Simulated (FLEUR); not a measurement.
# Magnetic state of TbAs from several starts, part 3 of 3

Does TbAs prefer parallel or opposed moments?

FLEUR MaX-R8.1; PBE with U = 4.3 eV, J = 0.7 eV on Tb f; all-electron FLAPW, Dirac cores, scalar-relativistic bands.

So far, largest spin moment in the muffin-tin sphere (μB): step 2 (start 1: ferro +) 5.99; step 3 (start 2: antiferro q=(0,1/2,1/2) +-) 5.98; step 4 (run 3 (antiferro q=(0,0,1/2) +-)) 6.00.

## Step 6: Spin–orbit coupling, moments along [001]

Level of this step: PBE with U = 4.3 eV, J = 0.7 eV on Tb f; all-electron FLAPW, Dirac cores, scalar-relativistic bands with spin-orbit coupling (FLEUR).

Spin–orbit coupling ties the spins to the lattice and lets orbital moments form.

A new self-consistent run of the start antiferro q=(0,0,1/2) +-, with the moments along z. Here n_mmp_mat seeds f states of whole m by Hund's three rules.

The input, inp.xml:

```
<?xml version="1.0" encoding="UTF-8" standalone="no"?>
<fleurInput fleurInputVersion="0.39">
   <comment>
      TbAs
   </comment>
   <calculationSetup>
      <cutoffs Kmax="3.6" Gmax="10.8" GmaxXC="10.8" numbands="148"/>
      <scfLoop itmax="130" minDistance="0.0001" maxIterBroyd="15" imix="Anderson" alpha="0.05" precondParam="0.0" spinf="2.0" sdNocoIR="T"/>
      <coreElectrons ctail="T" frcor="F" kcrel="0" coretail_lmax="0"/>
      <xcFunctional name="pbe" relativisticCorrections="F"/>
      <magnetism jspins="2"/>
      <soc l_soc="T" theta="0.0" phi="0.0" spav="F"/>
      <expertModes spex="0" secvar="F"/>
      <geometryOptimization l_f="F" forcealpha="1.0" forcemix="BFGS" epsdisp="0.00001" epsforce="0.00001"/>
      <ldaU l_linMix="F" mixParam="0.05" spinf="1.0"/>
   </calculationSetup>
   <cell>
      <bzIntegration valenceElectrons="68.0" mode="hist" fermiSmearingEnergy="0.00036749">
         <kPointListSelection listName="default-1"/>
         <xi:include xmlns:xi="http://www.w3.org/2001/XInclude" href="kpts.xml"> </xi:include>
      </bzIntegration>
      <xi:include xmlns:xi="http://www.w3.org/2001/XInclude" href="sym.xml"> </xi:include>
      <bulkLattice scale="1.0">
         <bravaisMatrix>
            <row-1>    0.0000000000000000     5.5028824748351992     5.5028824748351992</row-1>
            <row-2>    5.5028824748351992     0.0000000000000000     5.5028824748351992</row-2>
            <row-3>   11.0057649496703984    11.0057649496703984     0.0000000000000000</row-3>
         </bravaisMatrix>
      </bulkLattice>
   </cell>
   <atomSpecies>
      <species name="Terbium (T6.001" element="Tb" atomicNumber="65">
         <mtSphere radius="2.68" gridPoints="885" logIncrement="0.015"/>
         <atomicCutoffs lmax="10" lnonsphr="8"/>
         <electronConfig flipSpins="F">
            <coreConfig>(1s1/2) (2s1/2) (2p1/2) (2p3/2) (3s1/2) (3p1/2) (3p3/2) (4s1/2) (3d3/2) (3d5/2) (4p1/2) (4p3/2) (4d3/2) (4d5/2)</coreConfig>
            <valenceConfig>(5s1/2) (5p1/2) (5p3/2) (6s1/2) (4f5/2) (4f7/2)</valenceConfig>
            <stateOccupation state="(4f5/2)" spinUp="3.0" spinDown="0.8571428571429"/>
            <stateOccupation state="(4f7/2)" spinUp="4.0" spinDown="1.1428571428571"/>
         </electronConfig>
         <energyParameters s="6" p="6" d="5" f="4"/>
         <ldaU l="3" U="4.3" J="0.7" l_amf="F"/>
         <lo type="SCLO" l="0" n="5" eDeriv="0"/>
         <lo type="SCLO" l="1" n="5" eDeriv="0"/>
      </species>
      <species name="Terbium (T-6.001" element="Tb" atomicNumber="65">
         <mtSphere radius="2.68" gridPoints="885" logIncrement="0.015"/>
         <atomicCutoffs lmax="10" lnonsphr="8"/>
         <electronConfig flipSpins="F">
            <coreConfig>(1s1/2) (2s1/2) (2p1/2) (2p3/2) (3s1/2) (3p1/2) (3p3/2) (4s1/2) (3d3/2) (3d5/2) (4p1/2) (4p3/2) (4d3/2) (4d5/2)</coreConfig>
            <valenceConfig>(5s1/2) (5p1/2) (5p3/2) (6s1/2) (4f5/2) (4f7/2)</valenceConfig>
            <stateOccupation state="(4f5/2)" spinUp="0.8571428571429" spinDown="3.0"/>
            <stateOccupation state="(4f7/2)" spinUp="1.1428571428571" spinDown="4.0"/>
         </electronConfig>
         <energyParameters s="6" p="6" d="5" f="4"/>
         <ldaU l="3" U="4.3" J="0.7" l_amf="F"/>
         <lo type="SCLO" l="0" n="5" eDeriv="0"/>
         <lo type="SCLO" l="1" n="5" eDeriv="0"/>
      </species>
      <species name="Arsenic (As)" element="As" atomicNumber="33">
         <mtSphere radius="2.68" gridPoints="885" logIncrement="0.014"/>
         <atomicCutoffs lmax="10" lnonsphr="8"/>
         <electronConfig flipSpins="F">
            <coreConfig>(1s1/2) (2s1/2) (2p1/2) (2p3/2) (3s1/2) (3p1/2) (3p3/2)</coreConfig>
            <valenceConfig>(4s1/2) (3d3/2) (3d5/2) (4p1/2) (4p3/2)</valenceConfig>
            <stateOccupation state="(4p1/2)" spinUp="0.500000" spinDown="0.500000"/>
            <stateOccupation state="(4p3/2)" spinUp="1.000000" spinDown="1.000000"/>
         </electronConfig>
         <energyParameters s="4" p="4" d="3" f="4"/>
      </species>
   </atomSpecies>
   <atomGroups>
      <atomGroup species="Terbium (T6.001">
         <relPos label="                   1">1.000/2.000 1.000/2.000 .0000000000</relPos>
         <force calculate="T" relaxXYZ="TTT"/>
      </atomGroup>
      <atomGroup species="Terbium (T-6.001">
         <relPos label="                   2">1.000/2.000 1.000/2.000 1.000/2.000</relPos>
         <force calculate="T" relaxXYZ="TTT"/>
      </atomGroup>
      <atomGroup species="Arsenic (As)">
         <relPos label="                   3">.0000000000 .0000000000 -1.000/4.000</relPos>
         <relPos label="                   4">.0000000000 .0000000000 1.000/4.000</relPos>
         <force calculate="T" relaxXYZ="TTT"/>
      </atomGroup>
   </atomGroups>
   <output dos="F" band="F" slice="F">
      <bandDOS minEnergy="-.5*Htr" maxEnergy="0.5*Htr" sigma="0.015" storeEVData="T"/>
      <plotting iplot="0" polar="F">
         <plot TwoD="T" vec1="  1.0  0.0  0.0" vec2="  0.0  1.0  0.0" vec3="  0.0  0.0  1.0" zero="  0.0  0.0  0.0" file="plot"/>
      </plotting>
      <moessbauerParams electricFieldGradient="F" isomerShift="F" coreHyperfine="F" valenceHyperfine="F"/>
   </output>
</fleurInput>
```

The input, crystal.txt:

```
TbAs
&input film=F cartesian=F /
0.00000000000  2.91200000000  2.91200000000
2.91200000000  0.00000000000  2.91200000000
5.82400000000  5.82400000000  0.00000000000
1.8897261246
1.0 1.0 1.0

4
65 0.50000000000  0.50000000000  0.25000000000 : 6.001
65 0.50000000000  0.50000000000  0.75000000000 : -6.001
33 0.00000000000  0.00000000000  0.00000000000
33 0.00000000000  0.00000000000  0.50000000000

&soc 0.0000000 0.0000000 /
&kpt div1=8 div2=8 div3=4 gamma=T /
```

Run with:

```
> OMP_NUM_THREADS=1 inpgen -f crystal.txt > inpgen.log  # inp.xml is then edited as shown
> OMP_NUM_THREADS=1 mpirun -n 4 fleur_MPI > fleur.log
```

The program printed:

```text
[banner, memory and clock lines left out]
Welcome to FLEUR        (www.flapw.de)
      MaX-Release 8.1          (www.max-centre.eu)

 ========== k-point set info ==========
 Selected k-point list: default-1
 k-point list type: mesh
 8 x 8 x 4
 Number of k points: 132

 [... set-up left out ...]
 Iteration:     1   Distance:      44.13126393 me/bohr^3
 Iteration:     2   Distance:      30.59586523 me/bohr^3
 Iteration:     3   Distance:      28.20414360 me/bohr^3
 Iteration:     4   Distance:      17.60786884 me/bohr^3
 Iteration:     5   Distance:      21.49846093 me/bohr^3
 Iteration:     6   Distance:       8.96068725 me/bohr^3
 Iteration:     7   Distance:       4.83823038 me/bohr^3
 Iteration:     8   Distance:       2.05276660 me/bohr^3
[... lines left out ...]
[... 16 iterations left out ...]
[... lines left out ...]
 Iteration:    31   Distance:       0.04699748 me/bohr^3
 Iteration:    32   Distance:       0.02708468 me/bohr^3
 Iteration:    33   Distance:       0.01754235 me/bohr^3
 Iteration:    34   Distance:       0.02042900 me/bohr^3
 Iteration:    35   Distance:       0.02548645 me/bohr^3
 Iteration:    36   Distance:       0.01144065 me/bohr^3

--- out.xml (last complete iteration) ---
<iteration numberForCurrentRun="   35" overallNumber="   35">
         [... left out ...]
         <bandgap value="0.0000001322" units="eV"/>
         <sumValenceSingleParticleEnergies value="-27.4312289333" units="Htr"/>
         <FermiEnergy value="0.3017317097" units="Htr"/>
         [... left out ...]
         <magneticMomentsInMTSpheres units="muBohr">
            <globalMagMoment atomType="1" vec="0.00000   0.00000   5.96112"/>
            <globalMagMoment atomType="2" vec="0.00000   0.00000  -5.96081"/>
            <globalMagMoment atomType="3" vec="0.00000   0.00000  -0.00012"/>
         </magneticMomentsInMTSpheres>
         <orbitalMomentsInMTSpheres units="muBohr">
            <globalMagMoment atomType="1" vec="-0.00052  -0.00052   2.95611"/>
            <globalMagMoment atomType="2" vec="0.00054   0.00054  -2.95630"/>
            <globalMagMoment atomType="3" vec="0.00000   0.00000   0.00002"/>
         </orbitalMomentsInMTSpheres>
         [... left out ...]
         <totalEnergy value="   -27960.6057137251" units="Htr">
            <sumOfEigenvalues value="   -17018.9483554706">
               <coreElectrons value="-16991.5171265373"/>
               <valenceElectrons value="-27.4312289333"/>
            </sumOfEigenvalues>
         [... left out ...]
            <freeEnergy value="-27960.6057210327"/>
            <extrapolationTo0K value="-27960.6057173789"/>
         </totalEnergy>
         [... left out ...]
         <ldaUDensityMatrixConvergence>
            <distance spin="1" distance="0.001409"/>
            <distance spin="2" distance="0.000625"/>
         </ldaUDensityMatrixConvergence>
         <densityConvergence units="me/bohr^3">
            <chargeDensity spin="1" distance="0.0194147726"/>
            <chargeDensity spin="2" distance="0.0089047607"/>
            <overallChargeDensity distance="0.0254864509"/>
            <spinDensity distance="0.0162141029"/>
         </densityConvergence>
      </iteration>
```

It took 28 min on 4 MPI ranks of Arm Neoverse V1, shared host; peak memory 1.4 GiB.

The run was cut off at its time limit.

After 36 cycles the density distance stands at 0.011 me/bohr³, above the threshold of 0.0001.

## Step 7: Results

```
lowest state found       : antiferromagnetic (typed antiferro q=(0,0,1/2) +-)
largest site spin moment : 6.00 μB
next finished state      : ferromagnetic, 0.750 meV a seeded atom higher
```

The lowest state found is antiferromagnetic, reached from the start antiferro q=(0,0,1/2) +-, with moments up to 6.00 μB. The two lowest states lie so close that the mesh, the functional or spin–orbit coupling could swap them. The self-consistent run with spin–orbit coupling gave no result. Only 3 starts were tried; other patterns of signs, canted and longer-period orders were not. Open f shells have many stationary orbital fillings, so the state need not be the lowest, and spin-only moments miss the orbital part.

[Logs and program files are shortened in this print: banners, set-up blocks, solver, clock and traceback lines can be left out without a mark of their own.]

[Logs are printed without paths, hosts, clocks, repeated set-up lines and the standing remarks that a program may print on its own settings, such as how far it seeks lower states.]

[Hosts, paths, dates, database ids (printed as entryN), source tags and the programs' standing remarks are cut or masked in the printed files.]

[Where a cell is said to come from a database of computed structures, the database is the Materials Project.]
